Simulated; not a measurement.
# YbAs: convergence and level of theory in optics

How far do the settings move the optical read-outs of YbAs?

Main program and level: unnamed code; DFT, PBE, plane-wave PAW, default files, scalar-relativistic, independent-particle optical response without local fields.

### 1. Set-up

The structure is cubic, space group Fm-3m (No. 225). The conventional cell has a = 5.698 Å, b = 5.698 Å, c = 5.698 Å, α = 90.00°, β = 90.00°, γ = 90.00°. Nearest to Yb lie 6 As at 2.85 Å. As has 6 Yb at 2.85 Å nearest. Farther neighbours are not listed.

### 2. Spectrum

The spectrum is a sum over vertical transitions between filled and empty bands at the fixed density, so many empty bands are needed.

File input.yaml:

```yaml
crystal:
  lattice:
    - [0.0, 2.849, 2.849]
    - [2.849, 0.0, 2.849]
    - [2.849, 2.849, 0.0]
  atoms:
    - { symbol: Yb, position: [0.0, 0.0, 0.0] }
    - { symbol: As, position: [0.5, 0.5, 0.5] }
kpoints:
  mp_grid: { grid: [9, 9, 9] }
scf:
  occupations: { method: fermi_dirac, width: 0.1 }
hamiltonian:
  xc: pbe
  pseudopotentials: { kind: paw }
output:
  optics:
    e_range: [0, 40]
    de: 0.05
    sigma: 0.2
    drude_damping: 0.2
    nscf_kmesh: { grid: [12, 12, 12] }
    bands: auto
```

Launch:

```console
> dft run input.yaml --threads 2 --pin off --max-ram 5120MiB --backend cpu --events-out ev --progress --plain --runs-dir out
```

Numbers of over 12 decimals in the logs are rounded to 6 here.

What it wrote:

```text
[...]
Crystal: 2 atoms, lattice volume = 46.250 Å³
Basis set: ecut = 420 eV, 893 PW (Γ)
Bands: 24, of which v1, the nominal top of the filled ones, is band 20 counted from 1 (19 counted from 0)
[...]
Space group: Fm-3m (ITA 225), of the structure as read, at distance tolerance 3.6e-5 Å
k-points: 35 of 729
[...]
SCF 1 converged in 11 iterations: F = -18653.455526 eV  dr2 = 5.53e-13
[...]
SCF converged after 11 iterations
Free energy (F): -18653.455526 eV
[...]
Fermi energy:    12.368851 eV
[...]
(head of the table of spectra)
# intraband_term = drude
# n_periodic_directions = 3
# eps1_interband_at_0(xx yy zz xy xz yz) = 95.199463 95.199463 95.199463 -0.000000 0.000000 -0.000000
# eps1_interband_at_0_completed(xx yy zz) = 95.231285 95.231285 95.231285
# k_sum = mesh_cells
# eps2_relative_error = 0.0012
# drude_weight_relative_error = 0.0040
# eps1_interband_at_0_relative_error = 0.0056
# f_sum_interband_n_eff(xx yy zz) = 20.960125 20.960125 20.960125
# f_sum_interband_n_eff_momentum_only(xx yy zz) = 16.823022 16.823022 16.823022
# fermi_ev = 12.373850
# fermi_mp_grid = 12 12 12
# fermi_mp_shift = 0 0 0
# occupation_method = fermi_dirac
# smearing_width_ev = 1e-1
# drude_damping_ev = 2e-1
# drude_plasma_energy_squared_ev2(xx yy zz xy xz yz) = 18.782010 18.782010 18.782010 -0.000000 0.000000 -0.000000
# drude_plasma_energy_ev(xx yy zz) = 4.333822 4.333822 4.333822
# f_sum_intraband_n_eff(xx yy zz) = 0.629992 0.629992 0.629992
# f_sum_n_eff(xx yy zz) = 21.590117 21.590117 21.590117 of n_electrons = 39.000000
```

Wall time 52 s (2 threads of Arm Neoverse V1, shared host); peak memory 1.2 GiB.

Read-outs, printed or worked out from the files:

```
main peak of the optical conductivity above 1 eV, first axis : 30.15 eV
centre of weight of the strongest loss peak in the window    : 16.87 eV
Drude plasma energy, first axis                              : 4.334 eV
bands summed                                                 : 85
spectra valid up to                                          : 59.8519 eV
program's estimate of the k-sum error in Im epsilon          : 0.12 %
electrons in the f-sum                                       : 21.59
```

The Im ε, any direction has structure finer than the step of the table below, so its rows give means over 2 eV, whole bins alone (the curve runs from 0.3 to 40 eV). Peaks (eV: height): 2.0: 8.53, 6.2: 9.33, 29.2: 2.32, 30.1: 2.49.

Table of Im ε, any direction by photon energy; means over each step:

photon energy (eV), Im ε, any direction and a bar:
```
        2          9 ##############################
        4          6 #####################
        6          8 #############################
        8          5 ##################
       10          2 ######
       12          1 ###
       14          1 ##
       16          1 ##
       18          0 
       20          0 
       22          0 
       24          0 
       26          0 #
       28          1 ####
       30          2 #####
       32          0 #
       34          1 ##
       36          0 #
       38          0
```

### 3. Functional revpbe

The geometry of step 2 again, with the functional changed.

This step: DFT, revPBE, plane-wave PAW, default files, scalar-relativistic, independent-particle optical response without local fields.

input.yaml: that of step 2 with these lines changed.

```diff
@@ -13,3 +13,3 @@
 hamiltonian:
-  xc: pbe
+  xc: revpbe
   pseudopotentials: { kind: paw }
```

Total energies of two functionals don't compare.

What it wrote:

```text
[...]
Crystal: 2 atoms, lattice volume = 46.250 Å³
Basis set: ecut = 420 eV, 893 PW (Γ)
Bands: 24, of which v1, the nominal top of the filled ones, is band 20 counted from 1 (19 counted from 0)
[...]
k-points: 35 of 729
[...]
SCF 1 converged in 11 iterations: F = -18666.188474 eV  dr2 = 1.16e-12
[...]
SCF converged after 11 iterations
Free energy (F): -18666.188474 eV
[...]
Fermi energy:    12.450317 eV
[...]
(head of the table of spectra)
# intraband_term = drude
# n_periodic_directions = 3
[...]
# eps1_interband_at_0_completed(xx yy zz) = 94.643132 94.643132 94.643132
# k_sum = mesh_cells
# eps2_relative_error = 0.0012
# drude_weight_relative_error = 0.0040
# eps1_interband_at_0_relative_error = 0.0056
# f_sum_interband_n_eff(xx yy zz) = 20.938252 20.938252 20.938252
# f_sum_interband_n_eff_momentum_only(xx yy zz) = 16.793588 16.793588 16.793588
# fermi_ev = 12.455262
# fermi_mp_grid = 12 12 12
# fermi_mp_shift = 0 0 0
# occupation_method = fermi_dirac
# smearing_width_ev = 1e-1
# drude_damping_ev = 2e-1
[...]
# drude_plasma_energy_ev(xx yy zz) = 4.326762 4.326762 4.326762
# f_sum_intraband_n_eff(xx yy zz) = 0.627941 0.627941 0.627941
# f_sum_n_eff(xx yy zz) = 21.566193 21.566193 21.566193 of n_electrons = 39.000000
```

Elapsed: 52 s, on 2 threads; peak memory 1.2 GiB; 94 s of CPU time.

This step gave:

* main peak of the optical conductivity above 1 eV, first axis: 30.23 eV
* centre of weight of the strongest loss peak in the window: 16.88 eV
* Drude plasma energy, first axis: 4.327 eV
* spectra valid up to: 59.8797 eV
* electrons in the f-sum: 21.57

The Im ε has structure finer than the step of the table below, so its rows give means over 2 eV, whole bins alone (the curve runs from 0.3 to 40 eV). Peaks (eV: height): base run 2.0: 8.53, 6.2: 9.33, 29.2: 2.32, 30.1: 2.49; functional revpbe 2.0: 8.41, 6.2: 9.22, 29.2: 2.28, 30.2: 2.50.

The runs together. Table of Im ε by photon energy; means over each step:

| photon energy (eV) | base run | functional revpbe |
| --- | --- | --- |
| 2 | 8.56 | 8.46 |
| 4 | 5.98 | 5.86 |
| 6 | 8.30 | 8.25 |
| 8 | 5.17 | 5.21 |
| 10 | 1.86 | 1.91 |
| 12 | 1.02 | 1.02 |
| 14 | 0.791 | 0.800 |
| 16 | 0.580 | 0.580 |
| 18 | 0.208 | 0.208 |
| 20 | 0.149 | 0.149 |
| 22 | 0.112 | 0.111 |
| 24 | 0.194 | 0.189 |
| 26 | 0.481 | 0.464 |
| 28 | 1.33 | 1.28 |
| 30 | 1.60 | 1.64 |
| 32 | 0.328 | 0.343 |
| 34 | 0.603 | 0.598 |
| 36 | 0.253 | 0.263 |
| 38 | 0.225 | 0.226 |

The conductivity's main peak above 1 eV stays at 30.2 eV, the Drude plasma energy along the first axis stays at 4.33 eV and the centre of weight of the strongest loss peak stays at 16.9 eV, at about the same cost.

### 4. Sum at the mesh points, shifted, 12×12×12

Without k·p interpolation the sum runs over the mesh points alone, as most programs do it; it is cheaper and noisier.

This step: DFT, PBE, plane-wave PAW, default files, scalar-relativistic, independent-particle optical response without local fields.

input.yaml, the sections that differ from step 3:

```yaml
hamiltonian:
  xc: pbe
  pseudopotentials: { kind: paw }
output:
  optics:
    e_range: [0, 40]
    de: 0.05
    sigma: 0.2
    drude_damping: 0.2
    nscf_kmesh: { grid: [12, 12, 12], shift: [0.5, 0.5, 0.5] }
    kdotp_interpolation: "off"
    bands: auto
# crystal, kpoints, scf: as in step 3
```

What it wrote:

```text
[...]
Crystal: 2 atoms, lattice volume = 46.250 Å³
Basis set: ecut = 420 eV, 893 PW (Γ)
Bands: 24, of which v1, the nominal top of the filled ones, is band 20 counted from 1 (19 counted from 0)
[...]
k-points: 35 of 729
[...]
SCF 1 converged in 11 iterations: F = -18653.455526 eV  dr2 = 5.53e-13
[...]
SCF converged after 11 iterations
Free energy (F): -18653.455526 eV
[...]
Fermi energy:    12.368851 eV
[...]
(head of the table of spectra)
# intraband_term = drude
# n_periodic_directions = 3
[...]
# eps1_interband_at_0_completed(xx yy zz) = 82.678161 82.678161 82.678161
# k_sum = mesh_points (output.optics.kdotp_interpolation: off)
# f_sum_interband_n_eff(xx yy zz) = 20.927782 20.927782 20.927782
# f_sum_interband_n_eff_momentum_only(xx yy zz) = 16.823296 16.823296 16.823296
# fermi_ev = 12.373829
# fermi_mp_grid = 12 12 12
# fermi_mp_shift = 1 1 1
# occupation_method = fermi_dirac
# smearing_width_ev = 1e-1
# intraband_participation_number = 542.491367 of 1728 mesh points
# intraband_mesh_spread = 0.337391
# drude_damping_ev = 2e-1
[...]
# drude_plasma_energy_ev(xx yy zz) = 4.348750 4.348750 4.348750
# intraband_mesh_error_estimate(xx yy zz lowest highest) = +0.038990 +0.038990 +0.038990 +0.038990 +0.038990
# f_sum_intraband_n_eff(xx yy zz) = 0.634339 0.634339 0.634339
# f_sum_n_eff(xx yy zz) = 21.562282 21.562282 21.562282 of n_electrons = 39.000000
```

It took 39 s on 2 threads; peak memory 0.87 GiB; 70 s of CPU time.

Read-outs, printed or worked out from the files:

* centre of weight of the strongest loss peak in the window: 16.87 eV
* Drude plasma energy, first axis: 4.349 eV
* spectra valid up to: 60.2075 eV
* electrons in the f-sum: 21.56

The sum runs over mesh points 0.16 Å⁻¹ apart with no interpolation, so peaks are partly noise of the mesh, and the Drude plasma energy, a sum over the Fermi surface, isn't converged.

The Im ε has structure finer than the step of the table below, so its rows give means over 1 eV, whole bins alone (the curve runs from 0.3 to 40 eV). Peaks (eV: height): base run 2.0: 8.53, 6.2: 9.33, 29.2: 2.32, 30.1: 2.49; sum at the mesh points, shifted, 12×12×12 2.0: 9.09, 6.3: 9.72, 7.1: 7.20, 29.2: 2.33, 30.1: 2.50.

The runs together. Table of Im ε by photon energy; means over each step:

| photon energy (eV) | base run | sum at the mesh points, shifted, 12×12×12 |
| --- | --- | --- |
| 1 | 21.9 | 22.1 |
| 2 | 7.07 | 7.06 |
| 3 | 5.94 | 5.85 |
| 4 | 5.82 | 5.85 |
| 5 | 7.64 | 7.66 |
| 6 | 8.98 | 9.05 |
| 7 | 6.88 | 6.79 |
| 8 | 5.01 | 5.03 |
| 9 | 3.32 | 3.32 |
| 10 | 1.86 | 1.87 |
| 11 | 0.873 | 0.875 |
| 12 | 1.16 | 1.16 |
| 13 | 0.950 | 0.950 |
| 14 | 0.784 | 0.783 |
| 15 | 0.653 | 0.653 |
| 16 | 0.619 | 0.619 |
| 17 | 0.299 | 0.298 |
| 18 | 0.203 | 0.204 |
| 19 | 0.165 | 0.164 |
| 20 | 0.144 | 0.143 |
| 21 | 0.155 | 0.155 |
| 22 | 0.100 | 0.100 |
| 23 | 0.153 | 0.153 |
| 24 | 0.183 | 0.181 |
| 25 | 0.238 | 0.242 |
| 26 | 0.483 | 0.475 |
| 27 | 0.757 | 0.767 |
| 28 | 1.34 | 1.33 |
| 29 | 1.96 | 1.98 |
| 30 | 1.71 | 1.70 |
| 31 | 0.704 | 0.710 |
| 32 | 0.309 | 0.315 |
| 33 | 0.147 | 0.144 |
| 34 | 0.856 | 0.857 |
| 35 | 0.464 | 0.466 |
| 36 | 0.232 | 0.232 |
| 37 | 0.179 | 0.178 |
| 38 | 0.238 | 0.239 |
| 39 | 0.220 | 0.221 |

The Drude plasma energy along the first axis goes from 4.33 to 4.35 eV and the centre of weight of the strongest loss peak stays at 16.9 eV, in 75 % of the base run's time.

### 5. Functional PBEsol

The cell stays as it is, so only the potential changes with the functional.

This step: DFT, PBEsol, plane-wave PAW, default files, scalar-relativistic, independent-particle optical response without local fields.

input.yaml, the sections that differ from step 4:

```yaml
hamiltonian:
  xc: pbesol
  pseudopotentials: { kind: paw }
output:
  optics:
    e_range: [0, 40]
    de: 0.05
    sigma: 0.2
    drude_damping: 0.2
    nscf_kmesh: { grid: [12, 12, 12] }
    bands: auto
# crystal, kpoints, scf: as in step 4
```

What it wrote:

```text
[...]
Crystal: 2 atoms, lattice volume = 46.250 Å³
Basis set: ecut = 420 eV, 893 PW (Γ)
Bands: 24, of which v1, the nominal top of the filled ones, is band 20 counted from 1 (19 counted from 0)
[...]
k-points: 35 of 729
[...]
SCF 1 converged in 11 iterations: F = -18491.945690 eV  dr2 = 9.76e-13
[...]
SCF converged after 11 iterations
Free energy (F): -18491.945690 eV
[...]
Fermi energy:    12.219710 eV
[...]
(head of the table of spectra)
# intraband_term = drude
# n_periodic_directions = 3
[...]
# eps1_interband_at_0_completed(xx yy zz) = 96.835438 96.835438 96.835438
# k_sum = mesh_cells
# eps2_relative_error = 0.0012
# drude_weight_relative_error = 0.0039
# eps1_interband_at_0_relative_error = 0.0052
# f_sum_interband_n_eff(xx yy zz) = 20.978498 20.978498 20.978498
# f_sum_interband_n_eff_momentum_only(xx yy zz) = 16.852385 16.852385 16.852385
# fermi_ev = 12.224674
# fermi_mp_grid = 12 12 12
# fermi_mp_shift = 0 0 0
# occupation_method = fermi_dirac
# smearing_width_ev = 1e-1
# drude_damping_ev = 2e-1
[...]
# drude_plasma_energy_ev(xx yy zz) = 4.338322 4.338322 4.338322
# f_sum_intraband_n_eff(xx yy zz) = 0.631301 0.631301 0.631301
# f_sum_n_eff(xx yy zz) = 21.609799 21.609799 21.609799 of n_electrons = 39.000000
```

Wall time 51 s (2 threads); peak memory 1.2 GiB; 92 s of CPU time.

This step gave:

* main peak of the optical conductivity above 1 eV, first axis: 30.08 eV
* Drude plasma energy, first axis: 4.338 eV
* spectra valid up to: 59.8010 eV
* electrons in the f-sum: 21.61

The Im ε has structure finer than the step of the table below, so its rows give means over 1 eV, whole bins alone (the curve runs from 0.3 to 40 eV). Peaks (eV: height): base run 2.0: 8.53, 6.2: 9.33, 29.2: 2.32, 30.1: 2.49; functional PBEsol 2.0: 8.76, 6.2: 9.38, 29.1: 2.31, 30.1: 2.48.

The runs together. Table of Im ε by photon energy; means over each step:

| photon energy (eV) | base run | functional PBEsol |
| --- | --- | --- |
| 1 | 21.9 | 22.4 |
| 2 | 7.07 | 7.25 |
| 3 | 5.94 | 6.14 |
| 4 | 5.82 | 5.99 |
| 5 | 7.64 | 7.85 |
| 6 | 8.98 | 9.02 |
| 7 | 6.88 | 6.81 |
| 8 | 5.01 | 4.93 |
| 9 | 3.32 | 3.25 |
| 10 | 1.86 | 1.81 |
| 11 | 0.873 | 0.869 |
| 12 | 1.16 | 1.15 |
| 13 | 0.950 | 0.937 |
| 14 | 0.784 | 0.764 |
| 15 | 0.653 | 0.642 |
| 16 | 0.619 | 0.617 |
| 17 | 0.299 | 0.299 |
| 18 | 0.203 | 0.203 |
| 19 | 0.165 | 0.165 |
| 20 | 0.144 | 0.145 |
| 21 | 0.155 | 0.155 |
| 22 | 0.100 | 0.0992 |
| 23 | 0.153 | 0.160 |
| 24 | 0.183 | 0.185 |
| 25 | 0.238 | 0.252 |
| 26 | 0.483 | 0.506 |
| 27 | 0.757 | 0.782 |
| 28 | 1.34 | 1.40 |
| 29 | 1.96 | 1.94 |
| 30 | 1.71 | 1.69 |
| 31 | 0.704 | 0.661 |
| 32 | 0.309 | 0.293 |
| 33 | 0.147 | 0.156 |
| 34 | 0.856 | 0.872 |
| 35 | 0.464 | 0.446 |
| 36 | 0.232 | 0.223 |
| 37 | 0.179 | 0.178 |
| 38 | 0.238 | 0.237 |
| 39 | 0.220 | 0.220 |

The conductivity's main peak above 1 eV goes from 30.2 to 30.1 eV, the Drude plasma energy along the first axis hardly moves (4.334 to 4.338 eV) and the centre of weight of the strongest loss peak stays at 16.9 eV, at about the same cost.

### 6. Coarser mesh, 4×4×4

A change of the response mesh tests the sum over the zone.

This step: DFT, PBE, plane-wave PAW, default files, scalar-relativistic, independent-particle optical response without local fields.

input.yaml: that of step 5 with these lines changed.

```diff
@@ -13,3 +13,3 @@
 hamiltonian:
-  xc: pbesol
+  xc: pbe
   pseudopotentials: { kind: paw }
@@ -21,3 +21,3 @@
     drude_damping: 0.2
-    nscf_kmesh: { grid: [12, 12, 12] }
+    nscf_kmesh: { grid: [4, 4, 4] }
     bands: auto
```

What it wrote:

```text
[...]
Crystal: 2 atoms, lattice volume = 46.250 Å³
Basis set: ecut = 420 eV, 893 PW (Γ)
Bands: 24, of which v1, the nominal top of the filled ones, is band 20 counted from 1 (19 counted from 0)
[...]
k-points: 35 of 729
[...]
SCF 1 converged in 11 iterations: F = -18653.455526 eV  dr2 = 5.53e-13
[...]
SCF converged after 11 iterations
Free energy (F): -18653.455526 eV
[...]
Fermi energy:    12.368851 eV
[...]
(head of the table of spectra)
# intraband_term = drude
# n_periodic_directions = 3
[...]
# eps1_interband_at_0_completed(xx yy zz) = 95.660313 95.660313 95.660313
# k_sum = mesh_cells
# eps2_relative_error = 0.0020
# drude_weight_relative_error = 0.0087
# eps1_interband_at_0_relative_error = 0.0096
# f_sum_interband_n_eff(xx yy zz) = 21.157546 21.157546 21.157546
# f_sum_interband_n_eff_momentum_only(xx yy zz) = 16.822059 16.822059 16.822059
# fermi_ev = 12.373737
# fermi_mp_grid = 4 4 4
# fermi_mp_shift = 0 0 0
# occupation_method = fermi_dirac
# smearing_width_ev = 1e-1
# drude_damping_ev = 2e-1
[...]
# drude_plasma_energy_ev(xx yy zz) = 4.347577 4.347577 4.347577
# f_sum_intraband_n_eff(xx yy zz) = 0.633997 0.633997 0.633997
# f_sum_n_eff(xx yy zz) = 21.791543 21.791543 21.791543 of n_electrons = 39.000000
```

Run time: 15 s. Hardware: 2 threads; peak memory 0.73 GiB.

Numbers from this step:

| Item | Value |
| --- | --- |
| main peak of the optical conductivity above 1 eV, first axis | 30.15 eV |
| centre of weight of the strongest loss peak in the window | 16.88 eV |
| Drude plasma energy, first axis | 4.348 eV |
| spectra valid up to | 59.9518 eV |
| program's estimate of the k-sum error in Im epsilon | 0.2 % |
| electrons in the f-sum | 21.79 |

(Part 1 of 2 ends here.)

[Logs are printed without paths, hosts, clocks, repeated set-up lines and the standing remarks that a program may print on its own settings, such as how far it seeks lower states.]

[Hosts, paths, dates, database ids (printed as entryN), source tags and the programs' standing remarks are cut or masked in the printed files.]
